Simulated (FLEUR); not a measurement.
# NiS: parallel and opposed starts, part 2 of 3

Aim: find out whether NiS carries moments, and which collinear order costs least.

FLEUR MaX-R8.1; PBE with U = 6 eV on Ni d; all-electron FLAPW, Dirac cores, scalar-relativistic bands.

So far, largest spin moment in the muffin-tin sphere (μB): step 2 (order 1, typed as ferro ++) 1.61.

The database entry behind the starting cell differs from later determinations by our own check (about 0.4 % short), so it need not match the best structure at ambient conditions.

**4. Start 3: antiferro q=(0,1/2,1/2) +-+-**

Another pattern of signs weighs the neighbour shells otherwise.

This order needs a doubled cell of 8 atoms. Its mesh is not equivalent to the first one. The k list default-1 (kpts.xml, not shown) is a Γ-centred 12×6×12 mesh.

The input, inp.xml:

```
<?xml version="1.0" encoding="UTF-8" standalone="no"?>
<fleurInput fleurInputVersion="0.39">
   <comment>
      NiS
   </comment>
   <calculationSetup>
      <cutoffs Kmax="4.31" Gmax="12.9" GmaxXC="12.9" numbands="0"/>
      <scfLoop itmax="120" minDistance="0.0001" maxIterBroyd="15" imix="Anderson" alpha="0.05" precondParam="0.0" spinf="2.0" sdNocoIR="T"/>
      <coreElectrons ctail="T" frcor="F" kcrel="0" coretail_lmax="0"/>
      <xcFunctional name="pbe" relativisticCorrections="F"/>
      <magnetism jspins="2"/>
      <soc l_soc="F" theta="0.0" phi="0.0" spav="F"/>
      <expertModes spex="0" secvar="F"/>
      <geometryOptimization l_f="F" forcealpha="1.0" forcemix="BFGS" epsdisp="0.00001" epsforce="0.00001"/>
      <ldaU l_linMix="F" mixParam="0.05" spinf="1.0"/>
   </calculationSetup>
   <cell>
      <bzIntegration valenceElectrons="96.0" mode="hist" fermiSmearingEnergy="0.00183747">
         <kPointListSelection listName="default-1"/>
         <xi:include xmlns:xi="http://www.w3.org/2001/XInclude" href="kpts.xml"> </xi:include>
      </bzIntegration>
      <xi:include xmlns:xi="http://www.w3.org/2001/XInclude" href="sym.xml"> </xi:include>
      <bulkLattice scale="1.0">
         <bravaisMatrix>
            <row-1>    6.4723119767549990     0.0000000000000000     0.0000000000000000</row-1>
            <row-2>   -6.4723119767549990    11.2103731863209575     0.0000000000000000</row-2>
            <row-3>   -3.2361559883774995     5.6051865931604787    10.0911375053639993</row-3>
         </bravaisMatrix>
      </bulkLattice>
   </cell>
   <atomSpecies>
      <species name="Nickel (Ni2.000" element="Ni" atomicNumber="28">
         <mtSphere radius="2.46" gridPoints="813" logIncrement="0.015"/>
         <atomicCutoffs lmax="10" lnonsphr="8"/>
         <electronConfig flipSpins="F">
            <coreConfig>(1s1/2) (2s1/2) (2p1/2) (2p3/2)</coreConfig>
            <valenceConfig>(3s1/2) (3p1/2) (3p3/2) (4s1/2) (3d3/2) (3d5/2)</valenceConfig>
            <stateOccupation state="(3d3/2)" spinUp="2.0" spinDown="1.2"/>
            <stateOccupation state="(3d5/2)" spinUp="3.0" spinDown="1.8"/>
         </electronConfig>
         <energyParameters s="4" p="4" d="3" f="4"/>
         <ldaU l="2" U="6.0" J="0.0" l_amf="F"/>
         <lo type="SCLO" l="0" n="3" eDeriv="0"/>
         <lo type="SCLO" l="1" n="3" eDeriv="0"/>
      </species>
      <species name="Nickel (Ni-2.000" element="Ni" atomicNumber="28">
         <mtSphere radius="2.46" gridPoints="813" logIncrement="0.015"/>
         <atomicCutoffs lmax="10" lnonsphr="8"/>
         <electronConfig flipSpins="F">
            <coreConfig>(1s1/2) (2s1/2) (2p1/2) (2p3/2)</coreConfig>
            <valenceConfig>(3s1/2) (3p1/2) (3p3/2) (4s1/2) (3d3/2) (3d5/2)</valenceConfig>
            <stateOccupation state="(3d3/2)" spinUp="1.2" spinDown="2.0"/>
            <stateOccupation state="(3d5/2)" spinUp="1.8" spinDown="3.0"/>
         </electronConfig>
         <energyParameters s="4" p="4" d="3" f="4"/>
         <ldaU l="2" U="6.0" J="0.0" l_amf="F"/>
         <lo type="SCLO" l="0" n="3" eDeriv="0"/>
         <lo type="SCLO" l="1" n="3" eDeriv="0"/>
      </species>
      <species name="Sulfur (S)" element="S" atomicNumber="16">
         <mtSphere radius="1.74" gridPoints="575" logIncrement="0.02"/>
         <atomicCutoffs lmax="6" lnonsphr="4"/>
         <electronConfig flipSpins="F">
            <coreConfig>(1s1/2) (2s1/2) (2p1/2) (2p3/2)</coreConfig>
            <valenceConfig>(3s1/2) (3p1/2) (3p3/2)</valenceConfig>
            <stateOccupation state="(3p1/2)" spinUp="0.666667" spinDown="0.666667"/>
            <stateOccupation state="(3p3/2)" spinUp="1.333333" spinDown="1.333333"/>
         </electronConfig>
         <energyParameters s="3" p="3" d="3" f="4"/>
      </species>
   </atomSpecies>
   <atomGroups>
      <atomGroup species="Nickel (Ni2.000">
         <relPos label="                   1">.0000000000 .0000000000 .0000000000</relPos>
         <relPos label="                   3">.0000000000 -1.000/4.000 1.000/2.000</relPos>
         <force calculate="T" relaxXYZ="TTT"/>
      </atomGroup>
      <atomGroup species="Nickel (Ni-2.000">
         <relPos label="                   2">.0000000000 1.000/2.000 .0000000000</relPos>
         <relPos label="                   4">.0000000000 1.000/4.000 1.000/2.000</relPos>
         <force calculate="T" relaxXYZ="TTT"/>
      </atomGroup>
      <atomGroup species="Sulfur (S)">
         <relPos label="                   5">1.000/3.000 5.000/24.000 1.000/4.000</relPos>
         <force calculate="T" relaxXYZ="TTT"/>
      </atomGroup>
      <atomGroup species="Sulfur (S)">
         <relPos label="                   6">1.000/3.000 -7.000/24.000 1.000/4.000</relPos>
         <force calculate="T" relaxXYZ="TTT"/>
      </atomGroup>
      <atomGroup species="Sulfur (S)">
         <relPos label="                   7">-1.000/3.000 -5.000/24.000 -1.000/4.000</relPos>
         <relPos label="                   8">-1.000/3.000 7.000/24.000 -1.000/4.000</relPos>
         <force calculate="T" relaxXYZ="TTT"/>
      </atomGroup>
   </atomGroups>
   <output dos="F" band="F" slice="F">
      <bandDOS minEnergy="-.5*Htr" maxEnergy="0.5*Htr" sigma="0.015" storeEVData="T"/>
      <plotting iplot="0" polar="F">
         <plot TwoD="T" vec1="  1.0  0.0  0.0" vec2="  0.0  1.0  0.0" vec3="  0.0  0.0  1.0" zero="  0.0  0.0  0.0" file="plot"/>
      </plotting>
      <moessbauerParams electricFieldGradient="F" isomerShift="F" coreHyperfine="F" valenceHyperfine="F"/>
   </output>
</fleurInput>
```

The input, crystal.txt:

```
NiS
&input film=F cartesian=F /
3.42500000000  0.00000000000  0.00000000000
-3.42500000000  5.93227401600  0.00000000000
-1.71250000000  2.96613700800  5.34000000000
1.8897261246
1.0 1.0 1.0

8
28 0.00000000000  0.00000000000  0.00000000000 : 2.000
28 0.00000000000  0.50000000000  0.00000000000 : -2.000
28 0.00000000000  0.75000000000  0.50000000000 : 2.000
28 0.00000000000  0.25000000000  0.50000000000 : -2.000
16 0.33333333330  0.20833333330  0.25000000000
16 0.33333333330  0.70833333330  0.25000000000
16 0.66666666660  0.79166666660  0.75000000000
16 0.66666666660  0.29166666660  0.75000000000

&kpt div1=12 div2=6 div3=12 gamma=T /
```

On the command line:

```bash
OMP_NUM_THREADS=1 inpgen -f crystal.txt > inpgen.log  # inp.xml is then edited as shown
OMP_NUM_THREADS=1 mpirun -n 8 fleur_MPI > fleur.log
```

What it wrote:

```text
[banner, memory and clock lines left out]
Welcome to FLEUR        (www.flapw.de)
      MaX-Release 8.1          (www.max-centre.eu)

 ========== k-point set info ==========
 Selected k-point list: default-1
 k-point list type: mesh
 0 x 0 x 0
 Number of k points: 264

 [... set-up left out ...]
 no density matrix found ... skipping LDA+U
 Reset of history
 Iteration:     1   Distance:      35.35542193 me/bohr^3
 Iteration:     2   Distance:      34.85203597 me/bohr^3
 Iteration:     3   Distance:      30.06314889 me/bohr^3
[...]
[... left out ...]
            <freeEnergy value="-7679.7880094497"/>
            <extrapolationTo0K value="-7679.7879574332"/>
         </totalEnergy>
         [... left out ...]
         <ldaUDensityMatrixConvergence>
            <distance spin="1" distance="0.561555"/>
            <distance spin="2" distance="0.561555"/>
         </ldaUDensityMatrixConvergence>
         <densityConvergence units="me/bohr^3">
            <chargeDensity spin="1" distance="4.8005729081"/>
            <chargeDensity spin="2" distance="4.8005729080"/>
            <overallChargeDensity distance="5.1633407229"/>
            <spinDensity distance="8.0945607393"/>
         </densityConvergence>
      </iteration>
```

It took 12 min on 8 MPI ranks of Arm Neoverse V1, shared host; peak memory 2.2 GiB.

The run was cut off at its time limit.

After 6 cycles the density distance stands at 8.1 me/bohr³, still falling.

**5. Start 4: antiferro +-**

Another pattern of signs weighs the neighbour shells otherwise.

The k list default-1 (kpts.xml, not shown) is a Γ-centred 10×10×6 mesh.

Edit inp.xml of step 4 so:

```diff
@@ -17,3 +17,3 @@
    <cell>
-      <bzIntegration valenceElectrons="96.0" mode="hist" fermiSmearingEnergy="0.00183747">
+      <bzIntegration valenceElectrons="48.0" mode="hist" fermiSmearingEnergy="0.00183747">
          <kPointListSelection listName="default-1"/>
@@ -24,5 +24,5 @@
          <bravaisMatrix>
-            <row-1>    6.4723119767549990     0.0000000000000000     0.0000000000000000</row-1>
-            <row-2>   -6.4723119767549990    11.2103731863209575     0.0000000000000000</row-2>
-            <row-3>   -3.2361559883774995     5.6051865931604787    10.0911375053639993</row-3>
+            <row-1>    6.4723119767927937    -0.0000000000188973     0.0000000000000000</row-1>
+            <row-2>   -3.2361559883963968     5.6051865931226841     0.0000000000000000</row-2>
+            <row-3>    0.0000000000000000     0.0000000000000000    10.0911375053639993</row-3>
          </bravaisMatrix>
@@ -74,3 +74,2 @@
          <relPos label="                   1">.0000000000 .0000000000 .0000000000</relPos>
-         <relPos label="                   3">.0000000000 -1.000/4.000 1.000/2.000</relPos>
          <force calculate="T" relaxXYZ="TTT"/>
@@ -78,4 +77,3 @@
       <atomGroup species="Nickel (Ni-2.000">
-         <relPos label="                   2">.0000000000 1.000/2.000 .0000000000</relPos>
-         <relPos label="                   4">.0000000000 1.000/4.000 1.000/2.000</relPos>
+         <relPos label="                   2">.0000000000 .0000000000 1.000/2.000</relPos>
          <force calculate="T" relaxXYZ="TTT"/>
@@ -83,12 +81,4 @@
       <atomGroup species="Sulfur (S)">
-         <relPos label="                   5">1.000/3.000 5.000/24.000 1.000/4.000</relPos>
-         <force calculate="T" relaxXYZ="TTT"/>
-      </atomGroup>
-      <atomGroup species="Sulfur (S)">
-         <relPos label="                   6">1.000/3.000 -7.000/24.000 1.000/4.000</relPos>
-         <force calculate="T" relaxXYZ="TTT"/>
-      </atomGroup>
-      <atomGroup species="Sulfur (S)">
-         <relPos label="                   7">-1.000/3.000 -5.000/24.000 -1.000/4.000</relPos>
-         <relPos label="                   8">-1.000/3.000 7.000/24.000 -1.000/4.000</relPos>
+         <relPos label="                   3">1.000/3.000 -1.000/3.000 1.000/4.000</relPos>
+         <relPos label="                   4">-1.000/3.000 1.000/3.000 -1.000/4.000</relPos>
          <force calculate="T" relaxXYZ="TTT"/>
```

The input, crystal.txt:

```
NiS
&input film=F cartesian=F /
3.42500000002  -0.00000000001  0.00000000000
-1.71250000001  2.96613700798  0.00000000000
0.00000000000  0.00000000000  5.34000000000
1.8897261246
1.0 1.0 1.0

4
28 0.00000000000  0.00000000000  0.00000000000 : 2.000
28 0.00000000000  0.00000000000  0.50000000000 : -2.000
16 0.33333333333  0.66666666667  0.25000000000
16 0.66666666667  0.33333333333  0.75000000000

&kpt div1=10 div2=10 div3=6 gamma=T /
```

What it wrote:

```text
[banner, memory and clock lines left out]
Welcome to FLEUR        (www.flapw.de)
      MaX-Release 8.1          (www.max-centre.eu)

 ========== k-point set info ==========
 Selected k-point list: default-1
 k-point list type: mesh
 10 x 10 x 6
 Number of k points: 72

 [... set-up left out ...]
 no density matrix found ... skipping LDA+U
 Reset of history
 Iteration:     1   Distance:      34.52000807 me/bohr^3
 Iteration:     2   Distance:      32.74739886 me/bohr^3
 Iteration:     3   Distance:      28.44209844 me/bohr^3
[...]
[... left out ...]
            <freeEnergy value="-3839.9143951629"/>
            <extrapolationTo0K value="-3839.9143951629"/>
         </totalEnergy>
         [... left out ...]
         <ldaUDensityMatrixConvergence>
            <distance spin="1" distance="0.000004"/>
            <distance spin="2" distance="0.000004"/>
         </ldaUDensityMatrixConvergence>
         <densityConvergence units="me/bohr^3">
            <chargeDensity spin="1" distance="0.0000562602"/>
            <chargeDensity spin="2" distance="0.0000533935"/>
            <overallChargeDensity distance="0.0000609610"/>
            <spinDensity distance="0.0000911916"/>
         </densityConvergence>
      </iteration>
```

Run time: 76 s. Hardware: 8 MPI ranks; peak memory 0.58 GiB.

This step gave:

* free energy: -104489.3938 eV
* program's band gap on this mesh (in a metal only a level spacing): 1.466 eV
* magnetization: 0 μB
* final state: antiferromagnetic
* largest moment: 1.386 μB

It lies 226 meV a seeded atom under the first start, and its largest moment is 1.39 μB against 1.61 μB.

**6. Run 5 (antiferro q=(0,0,1/2) +-+-)**

Another pattern of signs weighs the neighbour shells otherwise.

The cell is doubled to 8 atoms to hold this order. The mesh is halved along the doubled vector, so that both cells sample the same points. The k list default-1 (kpts.xml, not shown) is a Γ-centred 10×10×3 mesh.

Edit inp.xml of step 5 so:

```diff
@@ -17,3 +17,3 @@
    <cell>
-      <bzIntegration valenceElectrons="48.0" mode="hist" fermiSmearingEnergy="0.00183747">
+      <bzIntegration valenceElectrons="96.0" mode="hist" fermiSmearingEnergy="0.00183747">
          <kPointListSelection listName="default-1"/>
@@ -26,3 +26,3 @@
             <row-2>   -3.2361559883963968     5.6051865931226841     0.0000000000000000</row-2>
-            <row-3>    0.0000000000000000     0.0000000000000000    10.0911375053639993</row-3>
+            <row-3>    0.0000000000000000     0.0000000000000000    20.1822750107279987</row-3>
          </bravaisMatrix>
@@ -74,2 +74,3 @@
          <relPos label="                   1">.0000000000 .0000000000 .0000000000</relPos>
+         <relPos label="                   3">.0000000000 .0000000000 1.000/4.000</relPos>
          <force calculate="T" relaxXYZ="TTT"/>
@@ -78,2 +79,3 @@
          <relPos label="                   2">.0000000000 .0000000000 1.000/2.000</relPos>
+         <relPos label="                   4">.0000000000 .0000000000 -1.000/4.000</relPos>
          <force calculate="T" relaxXYZ="TTT"/>
@@ -81,4 +83,12 @@
       <atomGroup species="Sulfur (S)">
-         <relPos label="                   3">1.000/3.000 -1.000/3.000 1.000/4.000</relPos>
-         <relPos label="                   4">-1.000/3.000 1.000/3.000 -1.000/4.000</relPos>
+         <relPos label="                   5">1.000/3.000 -1.000/3.000 1.000/8.000</relPos>
+         <force calculate="T" relaxXYZ="TTT"/>
+      </atomGroup>
+      <atomGroup species="Sulfur (S)">
+         <relPos label="                   6">1.000/3.000 -1.000/3.000 -3.000/8.000</relPos>
+         <force calculate="T" relaxXYZ="TTT"/>
+      </atomGroup>
+      <atomGroup species="Sulfur (S)">
+         <relPos label="                   7">-1.000/3.000 1.000/3.000 3.000/8.000</relPos>
+         <relPos label="                   8">-1.000/3.000 1.000/3.000 -1.000/8.000</relPos>
          <force calculate="T" relaxXYZ="TTT"/>
```

The input, crystal.txt:

```
NiS
&input film=F cartesian=F /
3.42500000002  -0.00000000001  0.00000000000
-1.71250000001  2.96613700798  0.00000000000
0.00000000000  0.00000000000  10.68000000000
1.8897261246
1.0 1.0 1.0

8
28 0.00000000000  0.00000000000  0.00000000000 : 2.000
28 0.00000000000  0.00000000000  0.50000000000 : -2.000
28 0.00000000000  0.00000000000  0.25000000000 : 2.000
28 0.00000000000  0.00000000000  0.75000000000 : -2.000
16 0.33333333333  0.66666666667  0.12500000000
16 0.33333333333  0.66666666667  0.62500000000
16 0.66666666667  0.33333333333  0.37500000000
16 0.66666666667  0.33333333333  0.87500000000

&kpt div1=10 div2=10 div3=3 gamma=T /
```

What it wrote:

```text
[banner, memory and clock lines left out]
Welcome to FLEUR        (www.flapw.de)
      MaX-Release 8.1          (www.max-centre.eu)

 ========== k-point set info ==========
 Selected k-point list: default-1
 k-point list type: mesh
 0 x 0 x 0
 Number of k points: 32

 [... set-up left out ...]
 no density matrix found ... skipping LDA+U
 Reset of history
 Iteration:     1   Distance:      34.86752561 me/bohr^3
 Iteration:     2   Distance:      34.09185609 me/bohr^3
 Iteration:     3   Distance:      29.59170656 me/bohr^3
 Iteration:     4   Distance:      23.22277169 me/bohr^3
[...]
[... left out ...]
            <freeEnergy value="-7679.8165148844"/>
            <extrapolationTo0K value="-7679.8165148844"/>
         </totalEnergy>
         [... left out ...]
         <ldaUDensityMatrixConvergence>
            <distance spin="1" distance="0.000002"/>
            <distance spin="2" distance="0.000002"/>
         </ldaUDensityMatrixConvergence>
         <densityConvergence units="me/bohr^3">
            <chargeDensity spin="1" distance="0.0000348640"/>
            <chargeDensity spin="2" distance="0.0000347898"/>
            <overallChargeDensity distance="0.0000613038"/>
            <spinDensity distance="0.0000330682"/>
         </densityConvergence>
      </iteration>
```

It took 7.5 min on 8 MPI ranks; peak memory 1.1 GiB.

Read from the output:

```
free energy                                                       : -208978.4535 eV
program's band gap on this mesh (in a metal only a level spacing) : 1.012 eV
magnetization                                                     : 0 μB
final state                                                       : antiferromagnetic
largest moment                                                    : 1.466 μB
```

It lies 142 meV a seeded atom under the first start, and its largest moment is 1.47 μB against 1.61 μB.

[end of part 2 of 3]

[Logs and program files are shortened in this print: banners, set-up blocks, solver, clock and traceback lines can be left out without a mark of their own.]

[Logs are printed without paths, hosts, clocks, repeated set-up lines and the standing remarks that a program may print on its own settings, such as how far it seeks lower states.]

[Hosts, paths, dates, database ids (printed as entryN), source tags and the programs' standing remarks are cut or masked in the printed files.]

[Where a cell is said to come from a database of computed structures, the database is the Materials Project.]
